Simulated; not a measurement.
# Quasiparticle gap of Sr2Nb2O7 (Cmc2_1), part 2 of 2

Wanted: the gap of Sr2Nb2O7 (Cmc2_1) with a many-body correction, and the time that it takes.

LDA, then G0W0 on it, plane waves, PAW. Known limits of the many-body steps: finite bands, screening cutoff and k mesh; no spin-orbit coupling in G0W0; screening cutoff under 40 eV in some runs; crude mesh.

So far. Step 2 (Bands along the symmetry lines): Over mesh and path the gap is 2.652 eV, from k = (0.000, 0.500, 0.000) to k = Γ. The least direct gap found is 2.747 eV, at k = Γ.

In doubt: masses and optical values from hybrid runs of this build are listed as unsure (in some of the runs), which bears on the screening that GW takes from such a start.

**3. The quasiparticle correction**

G0W0 replaces the xc potential by a self-energy built once from the orbitals of the start. Levels are corrected in the window of bands that the input names, at points of the mesh.

This step: G0W0 on LDA, plane waves, PAW.

input.yaml reads:

```yaml
crystal:
  lattice:
    - [1.9665, -13.363, 0.0]
    - [1.9665, 13.363, 0.0]
    - [0.0, 0.0, 5.683]
  atoms:
    - { symbol: Sr, position: [0.5521877735, 0.4478122265, 0.5350979701] }
    - { symbol: Sr, position: [0.4478122265, 0.5521877735, 0.0350979701] }
    - { symbol: Sr, position: [0.2884570159, 0.7115429841, 0.4875494494] }
    - { symbol: Sr, position: [0.7115429841, 0.2884570159, 0.9875494494] }
    - { symbol: Nb, position: [0.1606484813, 0.8393515187, 0.5150898079] }
    - { symbol: Nb, position: [0.8393515187, 0.1606484813, 0.0150898079] }
    - { symbol: Nb, position: [0.9434264842, 0.0565735158, 0.5349215033] }
    - { symbol: Nb, position: [0.0565735158, 0.9434264842, 0.0349215033] }
    - { symbol: O, position: [0.0935471133, 0.9064528867, 0.3315407553] }
    - { symbol: O, position: [0.9064528867, 0.0935471133, 0.8315407553] }
    - { symbol: O, position: [0.2020724294, 0.7979275706, 0.2582045411] }
    - { symbol: O, position: [0.7979275706, 0.2020724294, 0.7582045411] }
    - { symbol: O, position: [0.5473132226, 0.4526867774, 0.0581390819] }
    - { symbol: O, position: [0.4526867774, 0.5473132226, 0.5581390819] }
    - { symbol: O, position: [0.9940311537, 0.0059688463, 0.2826369759] }
    - { symbol: O, position: [0.0059688463, 0.9940311537, 0.7826369759] }
    - { symbol: O, position: [0.8925161746, 0.1074838254, 0.3171551388] }
    - { symbol: O, position: [0.1074838254, 0.8925161746, 0.8171551388] }
    - { symbol: O, position: [0.3501854685, 0.6498145315, 0.0412420124] }
    - { symbol: O, position: [0.6498145315, 0.3501854685, 0.5412420124] }
    - { symbol: O, position: [0.7875113644, 0.2124886356, 0.234822764] }
    - { symbol: O, position: [0.2124886356, 0.7875113644, 0.734822764] }
kpoints:
  mp_grid: { grid: [4, 4, 2] }
hamiltonian:
  xc: lda
scf:
  occupations: { method: fixed }
gw:
  n_empty_bands: 891
  ecut_chi: 120.0
  qp_bands: [v4, c4]
  qp_kpoints: band_edges
  screening: { model: contour_deformation }
```

Command:

```sh
$ dft run input.yaml --threads 24 --pin off --max-ram 82944MiB --backend cuda --events-out ev --progress --plain --runs-dir out --devices 1 --max-vram 78GiB
```

Numbers of over 12 decimals in the logs are rounded to 6 here.

Output:

```text
GPUs: using 1 of 1 available (devices: 1).
[...]
Crystal: 22 atoms, lattice volume = 298.680 Å³
Basis set: ecut = 420 eV, 5889 PW (Γ)
Bands: 110, of which v1, the nominal top of the filled ones, is band 88 counted from 1 (87 counted from 0)
Symmetry: 4 space group operations
[...]
k-points: 14 of 32
[...]
SCF iter   1: F=—  HF=-39353.000056 eV  |F-HF|=—  |Δ(HF+E_count)|=         —  Δρ=1.81e-2  dr2=1.01e0  ethr=1.77e-3  ⟨swp⟩=5.0  Hψ=6099  notcnv=0  defer=276
[...]
SCF iter   6: F=—  HF=-39352.785454 eV  |F-HF|=—  |Δ(HF+E_count)|=   2.19e-6  Δρ=1.23e-4  dr2=6.75e-5  ethr=1.50e-7  ⟨swp⟩=2.1  Hψ=2417  notcnv=0  defer=271
[...]
SCF iter   9: F=—  HF=-39352.785446 eV  |F-HF|=—  |Δ(HF+E_count)|=   7.60e-8  Δρ=1.08e-5  dr2=4.02e-7  ethr=1.76e-9  ⟨swp⟩=2.0  Hψ=2021  notcnv=0  defer=239
[...]
SCF iter  11: F=-39352.785446 eV  HF=-39352.785446 eV  |F-HF|=5.81e-9  |Δ(HF+E_count)|=   2.24e-9  Δρ=2.25e-6  dr2=1.81e-8  ethr=5.68e-11  ⟨swp⟩=2.0  Hψ=2828  notcnv=0
SCF 1 converged in 11 iterations: F = -39352.785446 eV  dr2 = 1.81e-8
[...]
NSCF: frozen V_eff on 14 k-points
[...]
SCF converged after 11 iterations
[...]
6    92     12.6719   -14.0741    -5.2846   -20.7575  0.7618    14.1075    14.0707  root
     7    85      7.8714   -25.6446     4.5019   -20.7719  0.7361     7.4983     7.5005  root
     7    86      7.8714   -25.6446     4.5019   -20.7719  0.7361     7.4983     7.5005  root
     7    87      8.0333   -25.7319     4.5242   -20.8714  0.7364     7.6952     7.6970  root
     7    88      8.0333   -25.7319     4.5242   -20.8714  0.7364     7.6952     7.6970  root
     7    89     12.4450   -14.5022    -4.9243   -20.8310  0.7682    13.8813    13.8495  root
     7    90     12.4450   -14.5022    -4.9243   -20.8310  0.7682    13.8813    13.8495  root
     7    91     12.7458   -14.8157    -5.2215   -21.4243  0.7543    14.1718    14.1329  root
     7    92     12.7458   -14.8157    -5.2215   -21.4243  0.7543    14.1718    14.1329  root
     8    85      7.6448   -25.7113     4.5005   -20.8118  0.7386     7.2432     7.2458  root
     8    86      7.6609   -25.5767     4.4920   -20.6880  0.7370     7.2614     7.2641  root
     8    87      7.7361   -25.5491     4.5344   -20.5700  0.7365     7.2881     7.2914  root
     8    88      8.0713   -25.7177     4.5924   -20.7506  0.7364     7.6942     7.6965  root
     8    89     11.5699   -13.6801    -4.6511   -19.6452  0.7798    12.9068    12.8839  root
     8    90     11.6242   -13.8692    -4.8298   -20.0113  0.7756    12.9610    12.9365  root
     8    91     11.8327   -14.1392    -4.7732   -20.2327  0.7715    13.1792    13.1531  root
     8    92     11.9438   -13.5328    -5.0250   -19.9232  0.7771    13.3369    13.3091  root
     9    85      7.5468   -25.4117     4.4971   -20.5160  0.7363     7.1454     7.1481  root
     9    86      7.5468   -25.4117     4.4971   -20.5160  0.7363     7.1454     7.1481  root
     9    87      7.7379   -25.4931     4.5380   -20.5737  0.7353     7.3540     7.3565  root
     9    88      7.7379   -25.4931     4.5380   -20.5737  0.7353     7.3540     7.3565  root
     9    89     11.7403   -14.0109    -4.8845   -20.2269  0.7746    13.0975    13.0717  root
     9    90     11.7403   -14.0109    -4.8845   -20.2269  0.7746    13.0975    13.0717  root
     9    91     12.0335   -13.8549    -5.0544   -20.2626  0.7710    13.4162    13.3868  root
     9    92     12.0335   -13.8549    -5.0544   -20.2626  0.7710    13.4162    13.3868  root
    10    85      7.5681   -25.9790     4.3929   -21.2681  0.7417     7.2484     7.2500  root
    10    86      7.6280   -26.0863     4.5125   -21.1971  0.7428     7.2490     7.2513  root
    10    87      7.7967   -25.6289     4.5073   -20.6818  0.7375     7.3538     7.3570  root
    10    88      8.0371   -25.6519     4.5779   -20.6958  0.7364     7.6565     7.6589  root
    10    89     10.8209   -13.4447    -4.5187   -19.2309  0.7854    12.1073    12.0884  root
    10    90     11.0524   -13.7103    -4.5713   -19.5480  0.7807    12.3392    12.3188  root
    10    91     11.4971   -13.2429    -4.6076   -19.1562  0.7834    12.8247    12.8028  root
    10    92     11.5180   -13.7844    -4.6948   -19.8087  0.7784    12.8716    12.8475  root
    11    85      7.4360   -25.9608     4.5365   -21.0354  0.7416     7.0447     7.0472  root
    11    86      7.4360   -25.9608     4.5365   -21.0354  0.7416     7.0447     7.0472  root
    11    87      7.6524   -25.4949     4.5188   -20.5772  0.7370     7.2509     7.2536  root
    11    88      7.6524   -25.4949     4.5188   -20.5772  0.7370     7.2509     7.2536  root
    11    89     11.0874   -13.9517    -4.5600   -19.7881  0.7797    12.3844    12.3637  root
    11    90     11.0874   -13.9517    -4.5600   -19.7881  0.7797    12.3844    12.3637  root
    11    91     11.7407   -14.0393    -4.6950   -20.0747  0.7749    13.1068    13.0812  root
[...]
12    89     10.8649   -13.5976    -4.4839   -19.3473  0.7839    12.1497    12.1307  root
    12    90     11.0324   -13.6270    -4.6004   -19.4976  0.7813    12.3230    12.3025  root
    12    91     11.4515   -13.6583    -4.6894   -19.6689  0.7800    12.7962    12.7727  root
    12    92     11.5265   -13.2921    -4.5963   -19.1937  0.7825    12.8538    12.8317  root
    13    85      7.4206   -25.7347     4.5111   -20.8216  0.7405     7.0160     7.0187  root
    13    86      7.4206   -25.7347     4.5111   -20.8216  0.7405     7.0160     7.0187  root
    13    87      7.6041   -25.4057     4.5300   -20.4805  0.7368     7.2063     7.2089  root
    13    88      7.6041   -25.4057     4.5300   -20.4805  0.7368     7.2063     7.2089  root
    13    89     11.0974   -13.9813    -4.5561   -19.8136  0.7793    12.3942    12.3735  root
    13    90     11.0974   -13.9813    -4.5561   -19.8136  0.7793    12.3942    12.3735  root
    13    91     11.7062   -13.9543    -4.7051   -19.9979  0.7760    13.0700    13.0447  root
    13    92     11.7062   -13.9543    -4.7051   -19.9979  0.7760    13.0700    13.0447  root
```

It took 83 s on 1 × NVIDIA GB200 (shared by 2 runs) with 24 threads of Arm Neoverse V2, shared host; peak memory 4.4 GiB.

This step gave:

```yaml
bands_summed: 979
rpa_eps_infinity_on_this_mesh_eigenvalues: 4.400, 4.863, 4.890
plane_waves_in_the_screening_matrix: 887
q_points_in_the_mesh: 32
g0w0_gap_over_the_corrected_points: 4.253 eV
k_of_the_valence_top: 0, -0.5, 0
k_of_the_conduction_bottom: 0, 0, 0
starting_gap_on_the_mesh: 2.652 eV
z_at_the_valence_top: 0.7369
z_at_the_conduction_bottom: 0.7864
least_direct_g0w0_gap_over_the_corrected_points: 4.392 eV
```

Over all 14 irreducible mesh points the G0W0 gap is 4.253 eV, from k = (0.000, -0.500, 0.000) to k = Γ. The LDA gap of this run on the mesh is 2.652 eV. The two states that bound the G0W0 gap lie that far apart at the start, so the correction of the gap is 4.253 − 2.652 = +1.601 eV. The start of this run differs from the step before in mesh (6×6×4 and 4×4×2).

Labels follow the order of the start: v1 is the top filled band, c1 the lowest empty one; levels that stay degenerate share a row, the window can cut a multiplet, doubted levels are not marked in this list, bands outside the window were not corrected, and the list may be a part of the corrected levels. Levels before and after the correction, in eV, zero at the valence-band top of each column:

```
           conduction bottom  valence top
Kohn-Sham               2.65         0.00
     G0W0               4.25         0.00
```

```
                   level  occupation  energy (eV)
Kohn-Sham           Γ v3           2       -0.472
Kohn-Sham           Γ v2           2       -0.382
Kohn-Sham           Γ v1           2       -0.090
Kohn-Sham           Γ c1           0        2.652
Kohn-Sham           Γ c2           0        2.928
Kohn-Sham           Γ c3           0        3.335
Kohn-Sham  (0 -0.5 0) v3           2       -0.057
Kohn-Sham  (0 -0.5 0) v2           2       -0.052
Kohn-Sham  (0 -0.5 0) v1           2        0.000
Kohn-Sham  (0 -0.5 0) c1           0        3.542
Kohn-Sham  (0 -0.5 0) c2           0        4.206
Kohn-Sham  (0 -0.5 0) c3           0        4.494
     G0W0           Γ v3           2       -0.530
     G0W0           Γ v2           2       -0.476
     G0W0           Γ v1           2       -0.139
     G0W0           Γ c1           0        4.253
     G0W0           Γ c2           0        4.525
     G0W0           Γ c3           0        4.973
     G0W0  (0 -0.5 0) v3           2       -0.059
     G0W0  (0 -0.5 0) v2           2       -0.094
     G0W0  (0 -0.5 0) v1           2        0.000
     G0W0  (0 -0.5 0) c1           0        5.209
     G0W0  (0 -0.5 0) c2           0        5.935
     G0W0  (0 -0.5 0) c3           0        6.196
```

The parts of the quasiparticle energy for the two states that bound the G0W0 gap, in eV on the run's own scale (QP = start + Σx + Σc − Vxc, with Σc at the quasiparticle energy):

```
             edge                       k  band   start       Σx      Σc      Vxc      Z      QP
      valence top  (0.000, -0.500, 0.000)    88   8.135  −25.918   4.537  −21.047  0.737   7.802
conduction bottom                       Γ    89  10.787  −13.346  −4.538  −19.152  0.786  12.055
```

**4. Spin-orbit coupling in LDA**

This run has two-component orbitals with spin-orbit coupling.

This step: DFT, LDA with spin-orbit coupling, plane waves, PAW.

input.yaml: that of step 3 with these lines changed.

```diff
@@ -29,3 +29,15 @@
 kpoints:
-  mp_grid: { grid: [4, 4, 2] }
+  mp_grid: { grid: [6, 6, 4] }
+  band_path:
+    path:
+      - [0.0, 0.0, 0.0]
+      - [-0.5, 0.5, 0.0]
+      - [-0.25541402, 0.74458598, 0.0]
+      - [0.25541402, 0.25541402, 0.0]
+      - [0.0, 0.0, 0.5]
+      - [0.25541402, 0.25541402, 0.5]
+      - [-0.25541402, 0.74458598, 0.5]
+      - [-0.5, 0.5, 0.5]
+      - [0.0, 0.5, 0.0]
+    npoints: 1
 hamiltonian:
@@ -34,7 +46,7 @@
   occupations: { method: fixed }
-gw:
-  n_empty_bands: 891
-  ecut_chi: 120.0
-  qp_bands: [v4, c4]
-  qp_kpoints: band_edges
-  screening: { model: contour_deformation }
+  n_extra_bands: 22
+magnetization:
+  noncollinear: true
+  spin_orbit: true
+output:
+  eigenvalues: true
```

Output:

```text
[...]
GPUs: using 1 of 1 available (devices: 1).
[...]
non-collinear run that drives no moment, with spin-orbit: no starting moment large enough to seed its density (crystal.atoms[].spin), no starting occupations that ask for one, no magnetisation constraint and no magnetic field, so the semilocal B_xc is pinned to zero
[...]
Crystal: 22 atoms, lattice volume = 298.680 Å³
Basis set: ecut = 420 eV, 5889 PW (Γ), FFT grids on a1+a2, a2, a3
Bands: 198, of which v1, the nominal top of the filled ones, is band 176 counted from 1 (175 counted from 0)
Symmetry: 4 space group operations + 4 with time reversal
[...]
k-points: 39 of 144 (time reversal used)
Projection manifold: j_resolved (fully-relativistic pseudo-atomic orbitals)
[...]
SCF iter   1: F=—  HF=-39368.001634 eV  |F-HF|=—  |Δ(HF+E_count)|=         —  Δρ=7.23e-2  dr2=2.86e1  dr2_m=0.00e0 (ungated)  ethr=3.10e-3  |M|=0.00e0 ∫|m|=0.00e0 μB  |m|>n=0.0e0 m-floor=0.0e0 τ_xc=0.0e0  β_m=0.30  ⟨swp⟩=7.2  Hψ=36810  notcnv=0  defer=691
[...]
SCF 1 converged in 13 iterations: F = -39359.045403 eV  dr2 = 1.78e-8
[...]
SCF converged after 13 iterations
[...]
```

Run time: 5.6 s. Hardware: 1 × NVIDIA GB200 (shared by 2 runs) with 24 threads; peak memory 1.7 GiB.

This step gave:

| Item | Value |
| --- | --- |
| gap | 2.650 eV |
| valence top at | k = (0.000, 0.500, 0.000) |
| conduction bottom at | Γ |
| least direct gap | 2.746 eV |

Over mesh and listed points the gap is 2.650 eV, from k = (0.000, 0.500, 0.000) to k = Γ. The least direct gap found is 2.746 eV, at k = Γ. LDA+SOC against LDA: 2.650 − 2.652 = −0.002 eV, with the same mesh, set of files (read in its fully relativistic form for the spin-orbit run) and cutoff, and both edges at the same k points. The spin-orbit run sees mesh and listed points alone, so its gap is an upper bound: the coupling can move an edge off these points, the more so as this crystal has no centre of inversion, and the change over the zone, its sign included where it is small, is not known.

**5. Side by side**

Each gap is the least one over the points named; times are wall times on shared hosts, not benchmarks. A G0W0 time includes the run's own self-consistent start. Runs with listed points see these and the mesh alone, so an edge that moves elsewhere is missed. Rows marked * are further runs, not shown as steps, whose inputs differ from the G0W0 step on the same start in the columns given; solver thresholds can differ too. Symmetry makes (0.000, 0.500, 0.000) and (0.000, -0.500, 0.000) one point.

```
    level   mesh       files, cutoff   bands summed, screening                          points  gap (eV)             valence top  conduction bottom  least direct gap (eV)   time
      LDA  6×6×4  soft_2 PAW, 420 eV                         -                   mesh and path     2.652   (0.000, 0.500, 0.000)                  Γ                  2.747  3.1 s
  LDA+SOC  6×6×4  soft_2 PAW, 420 eV                         -          mesh and listed points     2.650   (0.000, 0.500, 0.000)                  Γ                  2.746  5.6 s
G0W0@LDA*  4×4×2  soft_2 PAW, 420 eV                234, 36 eV  all 14 irreducible mesh points     4.669  (0.000, -0.500, 0.000)                  Γ                  4.809   12 s
G0W0@LDA*  4×4×2  soft_2 PAW, 420 eV                502, 72 eV  all 14 irreducible mesh points     4.273  (0.000, -0.500, 0.000)                  Γ                  4.418   28 s
 G0W0@LDA  4×4×2  soft_2 PAW, 420 eV               979, 120 eV  all 14 irreducible mesh points     4.253  (0.000, -0.500, 0.000)                  Γ                  4.392   83 s
G0W0@LDA*  2×2×2  soft_2 PAW, 420 eV                502, 72 eV   all 6 irreducible mesh points     4.304  (0.000, -0.500, 0.000)                  Γ                  4.425  6.7 s
G0W0@LDA*  4×4×2  soft_2 PAW, 420 eV  502, 72 eV, plasmon pole  all 14 irreducible mesh points     4.309  (0.000, -0.500, 0.000)                  Γ                  4.464   34 s
```

**6. Results**

```yaml
lda_gap_over_mesh_and_path: 2.652 eV, from k = (0.000, 0.500, 0.000) to k = Γ
g0w0_lda_gap_over_all_14_irreducible_mesh_points: 4.253 eV, from k = (0.000, -0.500, 0.000) to k = Γ
lda_soc_gap_over_mesh_and_listed_points: 2.650 eV
gw_settings: 4×4×2 mesh, 891 empty bands, screening to 120 eV
known_limits: finite bands, screening cutoff and k mesh; no spin-orbit coupling in G0W0; screening cutoff under 40 eV in some runs; crude mesh
```

What this shows: Over all 14 irreducible mesh points the G0W0 gap is 4.253 eV, from k = (0.000, -0.500, 0.000) to k = Γ. The LDA gap of this run on the mesh is 2.652 eV. The two states that bound the G0W0 gap lie that far apart at the start, so the correction of the gap is 4.253 − 2.652 = +1.601 eV. The valence state moves by 7.802 − 8.135 = −0.333 eV and the conduction state by 12.055 − 10.787 = +1.268 eV, on the run's own scale; with 234 bands the edge states move by −0.038 and +1.979 eV, so the split between the edges depends on the bands and cutoff. Both edges that LDA shows over mesh and path lie at k points where levels were corrected. Levels at other points were not corrected, so a lower G0W0 gap elsewhere in the zone is not ruled out. From 234 bands and 36 eV to 979 bands and 120 eV the gap moves by 4.253 − 4.669 = −0.416 eV (rung by rung 4.669, 4.273, 4.253 eV); bands and screening cutoff rise together, so their parts are not told apart. A line in one over the bands through the two highest rungs gives 4.253 + (4.253 − 4.273) × 502 / (979 − 502) = 4.232 eV, and through the pair below 4.273 + (4.273 − 4.669) × 234 / (502 − 234) = 3.927 eV. The two differ by 0.305 eV, not under the 0.030 eV asked, so the law does not hold well over these rungs and the limit is not known. With the 2×2×2 mesh in place of the 4×4×2 mesh and all else as in the G0W0@LDA row with 502 bands, the gap differs by 4.304 − 4.273 = +0.031 eV, and that of the start by 2.648 − 2.652 = −0.004 eV. With the plasmon pole model in place of the contour deformation model and all else as in the G0W0@LDA row with 502 bands, the gap differs by 4.309 − 4.273 = +0.036 eV. G0W0 on other starts in this series, not shown as steps and not all at these settings: 4.693 eV on HSE06 (4×4×2, soft_2 PAW, 502 bands, 72 eV) and 4.919 eV on PBE0 (4×4×2, soft_2 PAW, 502 bands, 72 eV). LDA+SOC against LDA: 2.650 − 2.652 = −0.002 eV, with the same mesh, set of files (read in its fully relativistic form for the spin-orbit run) and cutoff, and both edges at the same k points. The spin-orbit run sees mesh and listed points alone, so its gap is an upper bound: the coupling can move an edge off these points, the more so as this crystal has no centre of inversion, and the change over the zone, its sign included where it is small, is not known. What spin-orbit coupling does to the G0W0 levels was not computed, so no sum with the G0W0 gap is formed. The G0W0 runs are scalar-relativistic. G0W0@LDA runs of this series with other atomic data on the same mesh, not shown as steps, give 4.269 eV (hard PAW, 930 eV, 502 bands, screening to 72 eV; the table's row with the same empty bands and screening cutoff has 4.273 eV); where bands and cutoffs differ too, the part of the files is not isolated. A screening cutoff under 40 eV is crude: G0W0@LDA with 234 bands at 36 eV. The 2×2×2 mesh is crude for this cell: the images of its supercell lie only 8 Å apart.

[Paths, hosts, dates, memory and timing lines, banners, echoed tables and standing remarks are left out of the program output.]

[Logs are printed without paths, hosts, clocks, repeated set-up lines and the standing remarks that a program may print on its own settings, such as how far it seeks lower states.]

[Runs of the session that timed out or met a known fault of the program may be left out.]

[Cells called generated may have been cut or substituted from an entry of the Crystallography Open Database or the Materials Project.]

[Hosts, paths, dates, database ids (printed as entryN), source tags and the programs' standing remarks are cut or masked in the printed files.]

[Where an RPA ε∞ is given, it is that of the G0W0 mesh and is not shown converged in it. Names of k-points follow the symmetry that the program found, which can be lower than the space group named. Band edges on a path are those of the sampled points; other points can move an edge, and change direct to indirect where valleys lie close.]

[Hybrid gaps are those of their k-mesh and are not shown converged in it.]
